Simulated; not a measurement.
# Charge state 0 of V_O in TiO2 (Pbcn)

One charge state (0) of a vacancy in TiO2 (Pbcn), run in a cell of 96 host atoms with 1 O taken out.

Main program and level: unnamed code; plane-wave PAW DFT, r2SCAN; relaxation and single points of a defect supercell.

## (1) The starting structure

The cell holds 95 atoms: 32 Ti and 63 O. Its edges and angles: a = 9.092 Å, b = 11.028 Å, c = 9.789 Å, α = 90.0°, β = 90.0°, γ = 90.0°. It derives from TiO2 (space group Pbcn). Nearest the centre at fractional (0.386, 0.559, 0.540): Ti39 at 1.87 Å, Ti75 at 1.95 Å, Ti61 at 2.10 Å, O53 at 2.58 Å, O93 at 2.66 Å, O17 at 2.76 Å, O41 at 2.76 Å, O19 at 2.77 Å.

The host's dielectric constants go in as inputs: (8.12, 6.56, 7.66) for the electrons alone, (96.87, 32.60, 88.33) with the ions, computed on the host (DFPT, PBEsol, on the r2SCAN cell), and a cell off the functional's own equilibrium shifts the ionic part.

The cell's shortest repeat is 9.1 Å.

Spin is on, and the cell's moment is fixed at 2 μB.

## (2) Relaxation, r2SCAN

Each atom starts 0.05 Å or so off its site in a random direction. Forces are taken at one point at (¼, ¼, ¼). The moment is locked at 2 μB to get this spin state; other moments, where tried, are runs of their own.

q0_M2.relax/input.yaml

```yaml
crystal:
  lattice:
    - [4.54609618, 0.0, 0.0]
    - [0.0, 5.5138361, 0.0]
    - [0.0, 0.0, 4.89463468]
  atoms:
    - { symbol: Ti, position: [0.5, 0.67581836, 0.75] }
    - { symbol: Ti, position: [0.0, 0.82418164, 0.25] }
    - { symbol: Ti, position: [0.5, 0.32418164, 0.25] }
    - { symbol: Ti, position: [0.0, 0.17581836, 0.75] }
    - { symbol: O, position: [0.72887088, 0.61816112, 0.08083329] }
    - { symbol: O, position: [0.22887088, 0.88183888, 0.91916671] }
    - { symbol: O, position: [0.77112912, 0.88183888, 0.58083329] }
    - { symbol: O, position: [0.27112912, 0.61816112, 0.41916671] }
    - { symbol: O, position: [0.72887088, 0.38183888, 0.58083329] }
    - { symbol: O, position: [0.22887088, 0.11816112, 0.41916671] }
    - { symbol: O, position: [0.77112912, 0.11816112, 0.08083329] }
    - { symbol: O, position: [0.27112912, 0.38183888, 0.91916671] }
  supercell: [2, 2, 2]
  defects: [{ vacancy: 46 }]
basis:
  ecutwfc: 500
  xc_grid: 2
hamiltonian:
  xc: r2scan
  pseudopotentials: { kind: paw, paw: { folder: soft_1 } }
kpoints:
  mp_grid: { grid: [1, 1, 1], shift: [0.25, 0.25, 0.25] }
magnetization:
  spin_polarized: true
  initial_magnetization: 2
  spin_locking: { lock_magnetization: hard }
scf:
  occupations: { method: fixed }
  max_iter: 100
output:
  forces: true
  charged_corrections: { epsilon: [8.12, 6.56, 7.66], static_epsilon: [96.87, 32.6, 88.33] }
relax:
  f_tol: 0.02
  max_steps: 80
  random_displacement: { amplitude: 0.05, seed: 3493 }
checkpoint:
  write: "../q0_M2.relax.run"
  compress: false
  write_wavefunctions: true
  write_every: 100000
```

Launch:

```sh
$ dft run input.yaml --threads 8 --pin off --max-ram 15073MiB --backend cpu --events-out ev --progress --plain --runs-dir out
```

Numbers of over 12 decimals in the logs are rounded to 6 here.

Output:

```text
[... repeated set-up lines and file paths are left out, and long positions are rounded to six places ...]
Warning: This run holds its total moment fixed (magnetization.spin_locking.lock_magnetization: hard) and mixes its density by anderson or broyden (scf.mixing.algorithm, typed or taken by auto). [...]
Engine: dft, aarch64-unknown-linux-gnu
Pseudopotentials: kind: paw
Pseudopotential: Ti, paw, valence charge 12, recommended cutoff 500 eV (meta_gga), soft_1/Ti.paw
Pseudopotential: O, paw, valence charge 6, recommended cutoff 500 eV (meta_gga), soft_1/O.paw
Functional definition: r2SCAN
  parameter k0 = 0.174
  parameter k1 = 0.065
  parameter a1 = 4.9479
  exchange = r2scan_x(k0 = k0, k1 = k1, a1 = a1)
  correlation = r2scan_c
Crystal: 95 atoms, lattice volume = 981.528 Å³
Basis set: ecut = 500 eV, 24899 PW (Γ), exchange–correlation on 144×162×144 points (8 copies of the dense FFT grid, shifted against one another)
Bands: 477, of which v1, the nominal top of the filled ones, is band 381 counted from 1 (380 counted from 0)
Symmetry: 1 space group operations
k-points: 1
Non-local potential: Ti, projectors of the file, l = 0: 3, l = 1: 2, l = 2: 3, l = 3: 1
Non-local potential: O, projectors of the file, l = 0: 2, l = 1: 2, l = 2: 1
PAW form: soft (Blöchl's): semilocal exchange-correlation on the pseudo side does not see the compensation charge
PAW frozen core: Ti, regenerated for the run's functional (the file was generated under x = pbe(κ = 0.804, μ = 0.219515), c = pbe(β = 0.066725))
PAW frozen core: O, regenerated for the run's functional (the file was generated under x = pbe(κ = 0.804, μ = 0.219515), c = pbe(β = 0.066725))
PAW one-centre angular grid: Ti, 590 points (default); XC on 160 Gauss nodes
PAW one-centre angular grid: O, 302 points (default); XC on 160 Gauss nodes
Initial density: superposition of atomic densities (chi_scale 0.1, normalization cell, long waves kept (reshape's long-wave potential 0.27 eV rms))
Starting moments: Σ|m| = 2 μB on 95 of 95 sites
Initial wavefunctions: pseudopotential atomic-orbital guess
Functional: x = r2scan, c = r2scan; τ floored in thin density (d = 2e-4 eV/Å³)
SCF iter   1: F=—  HF=-116104.805876 eV  |F-HF|=—  |Δ(HF+E_count)|=         —  Δρ=4.09e-2 (↑4.09e-2 ↓4.04e-2)  dr2=6.36e1  dr2_τ=2.70e0  dr2_m=6.16e-1  M=2.000 μB ∫|m|=2.124 μB  β_m=1.20  ethr=3.10e-3  ⟨swp⟩=4.0  Hψ=2588  notcnv=0  defer=182
preconditioner: auto → Resta (q_TF=auto, 2.616 Å⁻¹)  ε∞=7.1  [insulator: Δε(μ)=0.080 eV  Ē_g=10.777 eV  n_scr=282 (ndim 8)  ℏωp=26.7 eV  f_vac=0.000  ε∞_Penn≈7.1]
spin=Collinear: Resta preconditioning applied to the charge; magnetization (m = ρ↑ − ρ↓) channel mixes plain (no charge-response kernel on spin).
SCF iter   2: F=—  HF=-116104.313774 eV  |F-HF|=—  |Δ(HF+E_count)|=   4.92e-1  Δρ=2.25e-2 (↑2.22e-2 ↓2.25e-2)  dr2=1.72e1  dr2_τ=2.92e-1  dr2_m=1.75e-2  M=2.000 μB ∫|m|=2.164 μB  β_m=1.20  ethr=3.10e-3  ⟨swp⟩=3.0  Hψ=1727  notcnv=0  defer=181  κ⁻¹=1.0e0(r=1)
SCF iter   3: F=—  HF=-116106.852051 eV  |F-HF|=—  |Δ(HF+E_count)|=    2.54e0  Δρ=1.49e-2 (↑1.48e-2 ↓1.49e-2)  dr2=6.12e0  dr2_τ=9.73e-2  dr2_m=8.71e-3  M=2.000 μB ∫|m|=2.261 μB  β_m=1.20  ethr=2.25e-3  ⟨swp⟩=3.0  Hψ=1174  notcnv=0  defer=182  κ⁻¹=6.6e-2(r=2)
SCF iter   4: F=—  HF=-116107.805417 eV  |F-HF|=—  |Δ(HF+E_count)|=   9.53e-1  Δρ=7.95e-3 (↑7.95e-3 ↓7.77e-3)  dr2=1.77e0  dr2_τ=2.73e-2  dr2_m=4.24e-3  M=2.000 μB ∫|m|=2.253 μB  β_m=1.20  ethr=8.03e-4  ⟨swp⟩=2.5  Hψ=1626  notcnv=0  defer=185  κ⁻¹=2.1e-2(r=3)
SCF iter   5: F=—  HF=-116108.021606 eV  |F-HF|=—  |Δ(HF+E_count)|=   2.16e-1  Δρ=3.22e-3 (↑3.22e-3 ↓2.81e-3)  dr2=2.31e-1  dr2_τ=5.69e-3  dr2_m=1.37e-2  M=2.000 μB ∫|m|=2.262 μB  β_m=1.20  ethr=2.32e-4  ⟨swp⟩=3.0  Hψ=1406  notcnv=0  defer=186  κ⁻¹=4.9e-3(r=4)
SCF iter   6: F=—  HF=-116108.052245 eV  |F-HF|=—  |Δ(HF+E_count)|=   3.06e-2  Δρ=1.98e-3 (↑1.98e-3 ↓1.96e-3)  dr2=1.17e-1  dr2_τ=2.12e-3  dr2_m=4.11e-4  M=2.000 μB ∫|m|=2.257 μB  β_m=1.20  ethr=3.03e-5  ⟨swp⟩=2.5  Hψ=1619  notcnv=0  defer=182  κ⁻¹=1.3e-3(r=5)
SCF iter   7: F=—  HF=-116108.077357 eV  |F-HF|=—  |Δ(HF+E_count)|=   2.51e-2  Δρ=1.37e-3 (↑1.37e-3 ↓1.02e-3)  dr2=4.21e-2  dr2_τ=9.38e-4  dr2_m=2.07e-3  M=2.000 μB ∫|m|=2.248 μB  β_m=1.20  ethr=1.53e-5  ⟨swp⟩=3.5  Hψ=1507  notcnv=0  defer=188  κ⁻¹=2.9e-4(r=6)
SCF iter   8: F=—  HF=-116108.085464 eV  |F-HF|=—  |Δ(HF+E_count)|=   8.11e-3  Δρ=7.72e-4 (↑7.72e-4 ↓6.67e-4)  dr2=1.49e-2  dr2_τ=2.75e-4  dr2_m=2.82e-4  M=2.000 μB ∫|m|=2.248 μB  β_m=1.20  ethr=5.53e-6  ⟨swp⟩=3.0  Hψ=1495  notcnv=0  defer=188  κ⁻¹=1.4e-4(r=7)
SCF iter   9: F=—  HF=-116108.089573 eV  |F-HF|=—  |Δ(HF+E_count)|=   4.11e-3  Δρ=4.12e-4 (↑4.12e-4 ↓3.55e-4)  dr2=3.91e-3  dr2_τ=7.19e-5  dr2_m=9.33e-5  M=2.000 μB ∫|m|=2.245 μB  β_m=1.20  ethr=1.96e-6  ⟨swp⟩=2.5  Hψ=1622  notcnv=0  defer=188  κ⁻¹=2.9e-5(r=8)
SCF iter  10: F=—  HF=-116108.091975 eV  |F-HF|=—  |Δ(HF+E_count)|=   2.40e-3  Δρ=2.21e-4 (↑2.21e-4 ↓1.84e-4)  dr2=9.18e-4  dr2_τ=1.70e-5  dr2_m=1.76e-5  M=2.000 μB ∫|m|=2.242 μB  β_m=1.20  ethr=5.14e-7  ⟨swp⟩=2.0  Hψ=1576  notcnv=0  defer=188  κ⁻¹=3.4e-5(r=8)
SCF iter  11: F=—  HF=-116108.092248 eV  |F-HF|=—  |Δ(HF+E_count)|=   2.73e-4  Δρ=1.42e-4 (↑1.42e-4 ↓1.16e-4)  dr2=3.61e-4  dr2_τ=5.82e-6  dr2_m=4.86e-6  M=2.000 μB ∫|m|=2.241 μB  β_m=1.20  ethr=1.20e-7  ⟨swp⟩=2.5  Hψ=1495  notcnv=0  defer=188  κ⁻¹=3.2e-5(r=8)
SCF iter  12: F=—  HF=-116108.092395 eV  |F-HF|=—  |Δ(HF+E_count)|=   1.46e-4  Δρ=9.98e-5 (↑9.98e-5 ↓7.89e-5)  dr2=1.70e-4  dr2_τ=2.14e-6  dr2_m=3.09e-6  M=2.000 μB ∫|m|=2.241 μB  β_m=1.20  ethr=4.74e-8  ⟨swp⟩=2.5  Hψ=1474  notcnv=0  defer=188  κ⁻¹=2.2e-5(r=8)
SCF iter  13: F=—  HF=-116108.092474 eV  |F-HF|=—  |Δ(HF+E_count)|=   7.96e-5  Δρ=6.54e-5 (↑6.54e-5 ↓5.08e-5)  dr2=7.43e-5  dr2_τ=7.09e-7  dr2_m=9.79e-7  M=2.000 μB ∫|m|=2.241 μB  β_m=1.20  ethr=2.22e-8  ⟨swp⟩=3.0  Hψ=1491  notcnv=0  defer=188  κ⁻¹=5.3e-5(r=8)
SCF iter  14: F=—  HF=-116108.092514 eV  |F-HF|=—  |Δ(HF+E_count)|=   3.96e-5  Δρ=3.46e-5 (↑3.46e-5 ↓2.56e-5)  dr2=2.03e-5  dr2_τ=2.46e-7  dr2_m=5.21e-7  M=2.000 μB ∫|m|=2.241 μB  β_m=1.20  ethr=9.75e-9  ⟨swp⟩=3.0  Hψ=1508  notcnv=0  defer=188  κ⁻¹=2.9e-5(r=8)
SCF iter  15: F=—  HF=-116108.092525 eV  |F-HF|=—  |Δ(HF+E_count)|=   1.11e-5  Δρ=2.28e-5 (↑2.28e-5 ↓1.73e-5)  dr2=8.81e-6  dr2_τ=1.35e-7  dr2_m=1.86e-7  M=2.000 μB ∫|m|=2.242 μB  β_m=1.20  ethr=1.31e-9  ⟨swp⟩=4.0  Hψ=2449  notcnv=0  κ⁻¹=9.9e-5(r=8)
[...]
SCF iter   4: F=—  HF=-116110.157717 eV  |F-HF|=—  |Δ(HF+E_count)|=   7.32e-5  Δρ=1.61e-4 (↑1.61e-4 ↓1.58e-4)  dr2=6.98e-4  dr2_τ=1.25e-5  dr2_m=2.43e-6  M=2.000 μB ∫|m|=2.409 μB  β_m=1.20  ethr=1.83e-7  ⟨swp⟩=2.5  Hψ=1335  notcnv=0  defer=153  κ⁻¹=1.1e-2(r=3)
SCF iter   5: F=—  HF=-116110.157694 eV  |F-HF|=—  |Δ(HF+E_count)|=   2.27e-5  Δρ=1.20e-4 (↑1.20e-4 ↓6.82e-5)  dr2=3.11e-4  dr2_τ=6.40e-6  dr2_m=2.90e-5  M=2.000 μB ∫|m|=2.408 μB  β_m=1.20  ethr=9.17e-8  ⟨swp⟩=2.5  Hψ=1506  notcnv=0  defer=155  κ⁻¹=3.6e-3(r=4)
SCF iter   6: F=—  HF=-116110.157715 eV  |F-HF|=—  |Δ(HF+E_count)|=   2.14e-5  Δρ=3.26e-5 (↑3.26e-5 ↓2.87e-5)  dr2=4.07e-5  dr2_τ=5.01e-7  dr2_m=6.81e-7  M=2.000 μB ∫|m|=2.408 μB  β_m=1.20  ethr=4.08e-8  ⟨swp⟩=2.5  Hψ=1505  notcnv=0  defer=150  κ⁻¹=9.3e-4(r=5)
SCF iter   7: F=—  HF=-116110.159444 eV  |F-HF|=—  |Δ(HF+E_count)|=   1.73e-3  Δρ=1.69e-5 (↑1.69e-5 ↓1.49e-5)  dr2=7.54e-6  dr2_τ=1.55e-7  dr2_m=2.90e-7  M=2.000 μB ∫|m|=2.408 μB  β_m=1.20  ethr=5.35e-9  ⟨swp⟩=2.5  Hψ=1510  notcnv=0  defer=150  κ⁻¹=1.9e-4(r=6)
SCF iter   8: F=—  HF=-116110.159445 eV  |F-HF|=—  |Δ(HF+E_count)|=   6.95e-7  Δρ=1.10e-5 (↑1.10e-5 ↓1.10e-5)  dr2=3.21e-6  dr2_τ=6.44e-8  dr2_m=1.41e-8  M=2.000 μB ∫|m|=2.408 μB  β_m=1.20  ethr=9.90e-10  ⟨swp⟩=2.5  Hψ=1504  notcnv=0  defer=150  κ⁻¹=4.5e-5(r=7)
SCF iter   9: F=—  HF=-116110.159446 eV  |F-HF|=—  |Δ(HF+E_count)|=   5.35e-7  Δρ=6.22e-6 (↑6.22e-6 ↓5.94e-6)  dr2=8.82e-7  dr2_τ=2.22e-8  dr2_m=1.90e-8  M=2.000 μB ∫|m|=2.409 μB  β_m=1.20  ethr=4.21e-10  ⟨swp⟩=2.5  Hψ=1406  notcnv=0  defer=150  κ⁻¹=1.3e-5(r=8)
SCF iter  10: F=—  HF=-116110.159446 eV  |F-HF|=—  |Δ(HF+E_count)|=   1.91e-7  Δρ=3.13e-6 (↑3.13e-6 ↓2.95e-6)  dr2=2.40e-7  dr2_τ=5.80e-9  dr2_m=3.76e-9  M=2.000 μB ∫|m|=2.409 μB  β_m=1.20  ethr=1.16e-10  ⟨swp⟩=2.5  Hψ=1385  notcnv=0  defer=150  κ⁻¹=3.1e-5(r=8)
SCF iter  11: F=-116110.159446 eV  HF=-116110.159446 eV  |F-HF|=2.26e-8  |Δ(HF+E_count)|=   5.05e-8  Δρ=1.81e-6 (↑1.81e-6 ↓1.75e-6)  dr2=7.85e-8  dr2_τ=1.95e-9  dr2_m=7.67e-10  M=2.000 μB ∫|m|=2.409 μB  ethr=1.31e-11  ⟨swp⟩=4.0  Hψ=2433  notcnv=0
SCF 20 converged in 11 iterations: F = -116110.159446 eV  dr2 = 7.85e-8
relax step  20: F+E_penalty+E_count = -116110.15944589 eV  Δ(F+E_penalty+E_count) = -6.312e-4 eV  max|allowed force component| = 1.420e-2 eV/Å  Δτ_max = 0.0035 Å  (11 SCF iters, accepted)
NSCF: frozen V_eff on 1 k-points
the band table was solved once a step of the walk had ended and its energy, with any forces and stress, was formed, with the checks that follow a solve (3490 applications of the Hamiltonian). They found nothing against the state; [...]
iter 1 solved again at ethr=1.04e-11 eV; its pass at ethr=3.10e-3 eV (dr2=7.89e-8 eV) is discarded
SCF iter   1: F=—  HF=-116110.159446 eV  |F-HF|=—  |Δ(HF+E_count)|=         —  Δρ=1.81e-6 (↑1.81e-6 ↓1.75e-6)  dr2=7.86e-8  dr2_τ=1.95e-9  dr2_m=7.67e-10  M=2.000 μB ∫|m|=2.409 μB  β_m=1.20  ethr=1.04e-11  ⟨swp⟩=1.0  Hψ=2650  notcnv=0
SCF iter   2: F=-116110.159446 eV  HF=-116110.159446 eV  |F-HF|=1.90e-8  |Δ(HF+E_count)|=   1.58e-8  Δρ=1.31e-6 (↑1.30e-6 ↓1.31e-6)  dr2=4.51e-8  dr2_τ=1.02e-9  dr2_m=1.78e-10  M=2.000 μB ∫|m|=2.409 μB  ethr=1.03e-11  ⟨swp⟩=3.0  Hψ=1724  notcnv=0
SCF 21 converged in 2 iterations: F = -116110.159446 eV  dr2 = 4.51e-8
NSCF: frozen V_eff on 1 k-points
the band table was solved once a step of the walk had ended and its energy, with any forces and stress, was formed, with the checks that follow a solve (2634 applications of the Hamiltonian). They found nothing against the state; [...]
SCF converged after 2 iterations
Stability not checked: this state was not tested for a lower state beside it, because the mixer in use, unlike msr1, does not test its closes by its own steps (another_mixer; see scf.mixing.algorithm and scf.lower_state_search)
Magnetization: 2.0000 μB (382.0000 up, 380.0000 down)
Absolute magnetization: 2.4073 μB (∫|ρ↑−ρ↓|, with the PAW one-centre terms)
Spin contamination: 0.0090 ħ² per cell (⟨S²⟩ above its minimum at these occupations)
Per-site moments (μB) at R_I (Å): [(0.024200, 0.768146), (0.012739, 0.764003), (0.00383844, 0.770048), [... 92 left out ...]
Free energy (F): -116110.159446 eV
Harris-Foulkes:  -116110.159446 eV  (|F-HF|=1.90e-8)
Internal energy: -116110.159446 eV  (E = F + TS)
E sigma→0 (E₀):  -116110.159446 eV
Fermi energy:    11.386865 (↑ 11.386865, ↓ 8.374928) eV
--- Per-component energies (eV) ---
  E_band       = -6874.720992
  E_kinetic    = 19641.143233
  E_local      = -50068.403534  (includes V_loc(G=0)·N_el)
  E_nonlocal   = 5047.914420
  E_hartree    = 18923.732330
  E_xc         = -8118.321564
  E_vxc        = -11665.123249  (∫ρ·V_xc dr)
  E_paw        = -43911.450832  (= ΣΔE_a)
  E_vpaw       = -8424.117088  (= ΣTr[D̂ρ^β])
  E_aug_tail   = 0.016375  (compensation charges beyond the density's cutoff)
  E_vtau       = 746.377249  (kinetic-family band-sum trace: ∫τ·v_τ [+ j·A + Jᵃ·Aᵃ] dr)
  E_ewald      = -57614.666979
  E_core_change = -10.122895  (= ΣΔE_core)
  E_smearing   = -0.000000  (= −TS)
  E_closure    = 0.000000  (closes the sum)
  Σ components = -116110.159446   (vs F -116110.159446, Δ=0.00e0)
--- Forces (eV/Å), atoms counted from 1 ---
  atom   1  Ti    -0.00218489    -0.00700106    -0.00055742
  atom   2  Ti     0.00387490    -0.00523012    -0.00160437
  [... 4 atoms left out ...]
  atom   7  O      0.00161130    -0.00351490    -0.00558203
  [... 9 atoms left out ...]
  atom  17  O     -0.00323485    -0.00612326    -0.00468217
  [... 1 atom left out ...]
  atom  19  O     -0.00144288     0.00286633     0.00193986
  [... 16 atoms left out ...]
  atom  36  O     -0.00197406     0.00366137    -0.00399383
  [... 2 atoms left out ...]
  atom  39  Ti    -0.00475581    -0.00629449    -0.00002544
  [... 1 atom left out ...]
  atom  41  O     -0.00239160     0.00098604    -0.00622324
  [... 11 atoms left out ...]
  atom  53  O      0.00302394    -0.00290206    -0.00039821
  [... 7 atoms left out ...]
  atom  61  Ti     0.00636448     0.00148401    -0.00106479
  [... 13 atoms left out ...]
  atom  75  Ti    -0.00159622    -0.00256699     0.00575853
  [... 17 atoms left out ...]
  atom  93  O     -0.00238996     0.00143206     0.00661589
  [... 2 atoms left out ...]
  max |Σ_I F_I| component: 4.42e-3 eV/Å
--- Band table (eV) ---
  k-point 0 ↑: bands = ["-50.0820", "-50.0784", "-50.0709", "-50.0604", [... 469 left out ...] "13.5148", "13.5637", "13.6168", "13.6652"]
  k-point 0 ↓: bands = ["-50.0669", "-50.0632", "-50.0523", "-50.0466", [... 469 left out ...] "13.6195", "13.6666", "13.7537", "13.8985"]
--- Relaxed structure (20 steps of the walk, 15 accepted, 0 SCFs on fresh bases) ---
  F+E_penalty+E_count = -116110.15944589 eV   max|allowed force component| = 1.420e-2 eV/Å
  atoms:
    - { symbol: Ti, position: [0.253899, 0.339209, 0.376760] }
    - { symbol: Ti, position: [0.003480, 0.411587, 0.127498] }
    [... 4 atoms left out ...]
    - { symbol: O, position: [0.386041, 0.441916, 0.288805] }
    [... 9 atoms left out ...]
    - { symbol: O, position: [0.365320, 0.311580, 0.540569] }
    [... 1 atom left out ...]
    - { symbol: O, position: [0.383737, 0.440991, 0.783460] }
    [... 16 atoms left out ...]
    - { symbol: O, position: [0.135867, 0.688100, 0.460582] }
    [... 2 atoms left out ...]
    - { symbol: Ti, position: [0.225731, 0.688398, 0.639588] }
    [... 1 atom left out ...]
    - { symbol: O, position: [0.364314, 0.802908, 0.542761] }
    [... 11 atoms left out ...]
    - { symbol: O, position: [0.610135, 0.441816, 0.459857] }
    [... 7 atoms left out ...]
    - { symbol: Ti, position: [0.510291, 0.402624, 0.629873] }
    [... 13 atoms left out ...]
    - { symbol: Ti, position: [0.513522, 0.587952, 0.360062] }
    [... 17 atoms left out ...]
    - { symbol: O, position: [0.605935, 0.557079, 0.701280] }
    [... 2 atoms left out ...]
```

Wall time 20 min (8 threads of Arm Neoverse V2, shared host); peak memory 6.8 GiB; 2.5 h of CPU time.

Relaxation path:

| step | energy less that of the first step (eV) | largest force component (eV/Å) |
| --- | --- | --- |
| 1 | 0.0000 | 1.5848 |
| 2 | -1.4510 | 0.7753 |
| 3 | -1.9361 | 0.3609 |
| 4 | -1.9939 | 0.2371 |
| 5 | -2.0134 | 0.1318 |
| 6 | -2.0206 | 0.0995 |
| 7 | -2.0253 | 0.1566 |
| 8 | -2.0319 | 0.1149 |
| 9 | -2.0242 | 0.2785 |
| 10 | -2.0402 | 0.1211 |
| 11 | -2.0432 | 0.1740 |
| 12 | -2.0505 | 0.1113 |
| 13 | -1.9979 | 0.5655 |
| 14 | -2.0622 | 0.0671 |
| 15 | -2.0592 | 0.1262 |
| 16 | -2.0659 | 0.0453 |
| 17 | -2.0389 | 0.1894 |
| 18 | -2.0663 | 0.0379 |
| 19 | -2.0629 | 0.1281 |
| 20 | -2.0669 | 0.0142 |

Relaxation steps 9, 13, 15, 17, 19 were tried and not accepted.

The atoms that moved most (Å, from the sites as typed, ahead of the random displacement, the mean shift of all atoms taken out):

| atom | dx | dy | dz | length |
| --- | --- | --- | --- | --- |
| Ti39 | -0.224 | 0.297 | 0.138 | 0.397 |
| Ti75 | 0.119 | 0.007 | -0.151 | 0.193 |
| O44 | -0.103 | 0.084 | 0.058 | 0.145 |
| Ti38 | -0.107 | 0.081 | -0.051 | 0.144 |
| Ti61 | 0.090 | -0.098 | 0.043 | 0.140 |
| O93 | -0.081 | -0.015 | -0.086 | 0.119 |
| O81 | 0.050 | -0.033 | -0.076 | 0.097 |
| Ti74 | 0.058 | 0.043 | -0.050 | 0.088 |

The largest force component ends at 0.0142 eV/Å, within the tolerance of 0.02 eV/Å. The energy fell by 2.07 eV, counted from the randomly displaced start.

The atoms nearest to the centre after the run:

| atom | distance (Å) |
| --- | --- |
| Ti75 | 2.138 |
| Ti61 | 2.243 |
| Ti39 | 2.256 |
| O53 | 2.542 |
| O93 | 2.549 |
| O41 | 2.696 |
| O19 | 2.712 |
| O17 | 2.736 |
| O7 | 2.781 |
| O36 | 2.791 |

(Part 1 of 2 ends here.)

[Logs are printed without paths, hosts, clocks, repeated set-up lines and the standing remarks that a program may print on its own settings, such as how far it seeks lower states.]

[Hosts, paths, dates, database ids (printed as entryN), source tags and the programs' standing remarks are cut or masked in the printed files.]

[A defect's name tells the site on which it was built; relaxed atoms can leave that site.]

[For some hosts the program warned that the k-mesh of the response run may be too coarse for force constants and the static dielectric constant; such warnings are not shown here.]
